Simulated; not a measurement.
**A convergence test on Sb2S3 (Stibnite): k mesh of the density**

Aim: see how gap, energy and time of Sb2S3 (Stibnite) follow the k mesh of the density.

Calculated with an electronic-structure code; DFT, PBE, plane waves, PAW.

This is a report of a sequence of runs, with most program output left out.

## (1) The starting structure

It takes space group Pnma (No. 62, orthorhombic). Conventional cell: a = 11.311 Å, b = 3.839 Å, c = 11.223 Å, α = 90.00°, β = 90.00°, γ = 90.00°. Nearest to Sb lie 6 S at 2.52 to 3.16 Å. Nearest to Sb lie 5 S at 2.46 to 2.85 Å. Nearest to S lie 3 Sb at 2.52 to 2.68 Å. S has 5 Sb at 2.46 to 3.11 Å nearest. S has 3 Sb at 2.54 to 3.16 Å nearest. Farther neighbours and most contacts between anions are not listed.

The cell and positions come from the Crystallography Open Database and are kept as given unless a step says otherwise. Spin-orbit coupling is left out unless a step names it. The default PAW set here is soft_2. Its files were made with PBE.

## (2) k mesh of the density: 1×2×1

Input file input.yaml:

```yaml
crystal:
  lattice:
    - [11.311, 0.0, 0.0]
    - [0.0, 3.8389, 0.0]
    - [0.0, 0.0, 11.223]
  atoms:
    - { symbol: Sb, position: [0.47061, 0.25, 0.32595] }
    - { symbol: Sb, position: [0.02939, 0.75, 0.82595] }
    - { symbol: Sb, position: [0.97061, 0.25, 0.17405] }
    - { symbol: Sb, position: [0.52939, 0.75, 0.67405] }
    - { symbol: Sb, position: [0.35059, 0.75, 0.03602] }
    - { symbol: Sb, position: [0.14941, 0.25, 0.53602] }
    - { symbol: Sb, position: [0.85059, 0.75, 0.46398] }
    - { symbol: Sb, position: [0.64941, 0.25, 0.96398] }
    - { symbol: S, position: [0.29214, 0.25, 0.19181] }
    - { symbol: S, position: [0.20786, 0.75, 0.69181] }
    - { symbol: S, position: [0.79214, 0.25, 0.30819] }
    - { symbol: S, position: [0.70786, 0.75, 0.80819] }
    - { symbol: S, position: [0.5498, 0.75, 0.123] }
    - { symbol: S, position: [0.9502, 0.25, 0.623] }
    - { symbol: S, position: [0.0498, 0.75, 0.377] }
    - { symbol: S, position: [0.4502, 0.25, 0.877] }
    - { symbol: S, position: [0.3751, 0.75, 0.4389] }
    - { symbol: S, position: [0.1249, 0.25, 0.9389] }
    - { symbol: S, position: [0.8751, 0.75, 0.0611] }
    - { symbol: S, position: [0.6249, 0.25, 0.5611] }
kpoints:
  mp_grid: { grid: [1, 2, 1] }
  band_path:
    path:
      - [0.0, 0.0, 0.0]
      - [0.5, 0.0, 0.0]
      - [0.5, 0.5, 0.0]
      - [0.0, 0.5, 0.0]
      - [0.0, 0.0, 0.5]
      - [0.5, 0.0, 0.5]
      - [0.5, 0.5, 0.5]
      - [0.0, 0.5, 0.5]
      - [0.0, 0.0, 0.45]
    npoints: 1
hamiltonian:
  xc: pbe
scf:
  occupations: { method: fixed }
  n_extra_bands: 10
output:
  eigenvalues: true
```

Run with:

```console
$ dft run input.yaml --threads 3 --pin off --max-ram 92160MiB --backend cuda --events-out ev --progress --plain --runs-dir out --devices 1 --max-vram 13GiB
```

Run time: 8.1 s. Hardware: 1 × NVIDIA H100 80GB HBM3 (shared by 6 runs) with 3 threads of AMD EPYC 7R13 (Zen 3), shared host; peak memory 0.98 GiB; 6.5 s of CPU time.

This step gave:

```yaml
gap: 1.302 eV
valence_top_at: Γ
conduction_bottom_at: k = (0.000, 0.000, 0.450)
least_direct_gap: 1.384 eV
```

The gap is indirect, with the least direct gap 0.08 eV higher.

## (3) k mesh of the density: 2×4×2

Edit input.yaml of step 2 so:

```diff
@@ -27,3 +27,3 @@
 kpoints:
-  mp_grid: { grid: [1, 2, 1] }
+  mp_grid: { grid: [2, 4, 2] }
   band_path:
```

The job ended after 8 s (1 × NVIDIA H100 80GB HBM3 (shared by 6 runs) with 3 threads; peak memory 0.99 GiB; 9.9 s of CPU time).

Numbers from this step:

* gap: 1.308 eV
* valence top at: Γ
* conduction bottom at: k = (0.000, 0.000, 0.450)
* least direct gap: 1.396 eV

The gap is 1.308 eV, +0.006 eV from the run before at this level.

## (4) k mesh of the density: 2×6×2 (the default)

input.yaml, the sections that differ from step 3:

```yaml
kpoints:
  mp_grid: { grid: [2, 6, 2] }
  band_path:
    path:
      - [[0.0, 0.0, 0.0], [0.5, 0.0, 0.0], [0.5, 0.5, 0.0], [0.0, 0.5, 0.0], [0.0, 0.0, 0.0], [0.0, 0.0, 0.5], [0.5, 0.0, 0.5], [0.5, 0.5, 0.5], [0.0, 0.5, 0.5], [0.0, 0.0, 0.5]]
      - [[0.5, 0.0, 0.0], [0.5, 0.0, 0.5]]
      - [[0.0, 0.5, 0.0], [0.0, 0.5, 0.5]]
      - [[0.5, 0.5, 0.0], [0.5, 0.5, 0.5]]
    npoints: 10
scf:
  occupations: { method: fermi_dirac, width: 0.02 }
  n_extra_bands: 10
output:
  eigenvalues: true
  write_density: true
  write_potential: true
  elf: true
  volumetric_format: npy
# crystal, hamiltonian: as in step 3
```

Elapsed: 17 s, on 1 × NVIDIA H100 80GB HBM3 (shared by 6 runs) with 3 threads; peak memory 1.3 GiB.

This step gave:

```
gap                  : 1.304 eV
valence top at       : Γ
conduction bottom at : k = (0.000, 0.000, 0.450)
least direct gap     : 1.391 eV
```

The gap is 1.304 eV, −0.004 eV from the run before at this level.

## (5) k mesh of the density: 4×10×4

Edit input.yaml of step 4 so:

```diff
@@ -27,10 +27,15 @@
 kpoints:
-  mp_grid: { grid: [2, 6, 2] }
+  mp_grid: { grid: [4, 10, 4] }
   band_path:
     path:
-      - [[0.0, 0.0, 0.0], [0.5, 0.0, 0.0], [0.5, 0.5, 0.0], [0.0, 0.5, 0.0], [0.0, 0.0, 0.0], [0.0, 0.0, 0.5], [0.5, 0.0, 0.5], [0.5, 0.5, 0.5], [0.0, 0.5, 0.5], [0.0, 0.0, 0.5]]
-      - [[0.5, 0.0, 0.0], [0.5, 0.0, 0.5]]
-      - [[0.0, 0.5, 0.0], [0.0, 0.5, 0.5]]
-      - [[0.5, 0.5, 0.0], [0.5, 0.5, 0.5]]
-    npoints: 10
+      - [0.0, 0.0, 0.0]
+      - [0.5, 0.0, 0.0]
+      - [0.5, 0.5, 0.0]
+      - [0.0, 0.5, 0.0]
+      - [0.0, 0.0, 0.5]
+      - [0.5, 0.0, 0.5]
+      - [0.5, 0.5, 0.5]
+      - [0.0, 0.5, 0.5]
+      - [0.0, 0.0, 0.45]
+    npoints: 1
 hamiltonian:
@@ -38,3 +43,3 @@
 scf:
-  occupations: { method: fermi_dirac, width: 0.02 }
+  occupations: { method: fixed }
   n_extra_bands: 10
```

Run time: 15 s. Hardware: 1 × NVIDIA H100 80GB HBM3 (shared by 6 runs) with 3 threads; peak memory 1.8 GiB.

Numbers from this step:

```
gap                  : 1.304 eV
valence top at       : Γ
conduction bottom at : k = (0.000, 0.000, 0.450)
least direct gap     : 1.391 eV
```

The gap is 1.304 eV, as in the run before at this level.

## (6) The series

Differences are against the last row; a negative gap means that bands overlap, and a run with a band path holds that path's time. Times are wall times on 1 × NVIDIA H100 80GB HBM3 (shared by 6 runs) with 3 threads of AMD EPYC 7R13 (Zen 3), shared host, good to a factor of about two.

| k mesh of the density | gap (eV) | direct gap (eV) | gap error (eV) | energy error (meV/atom) | irreducible k | time |
| --- | --- | --- | --- | --- | --- | --- |
| 1×2×1 | 1.302 | 1.384 | −0.002 | +83.9 | 2 | 8.1 s |
| 2×4×2 | 1.308 | 1.396 | +0.005 | −2.0 | 12 | 8 s |
| 2×6×2 | 1.304 | 1.391 | +0.0005 | +0.0 | 16 | 17 s |
| 4×10×4 | 1.304 | 1.391 | +0.000 | +0.0 | 54 | 15 s |

## (7) Results

* 1×2×1: 1.302 eV
* 2×4×2: 1.308 eV
* 2×6×2: 1.304 eV
* 4×10×4: 1.304 eV

**Reading.** The gap holds to 0.02 eV from 1×2×1 on, the cheapest setting tried. At 1×2×1 the gap is off by −0.002 eV and the energy by +84 meV/atom. The gap is read over the mesh and added points near the edges, so meshes differ mainly through the density and, for a hybrid, the exchange operator.

[Paths, hosts, dates, memory and timing lines, banners, echoed tables and standing remarks are left out of the program output.]

[Logs are printed without paths, hosts, clocks, repeated set-up lines and the standing remarks that a program may print on its own settings, such as how far it seeks lower states.]

[Runs of the session that timed out or met a known fault of the program may be left out.]

[Cells called generated may have been cut or substituted from an entry of the Crystallography Open Database or the Materials Project.]

[Hosts, paths, dates, database ids (printed as entryN), source tags and the programs' standing remarks are cut or masked in the printed files.]
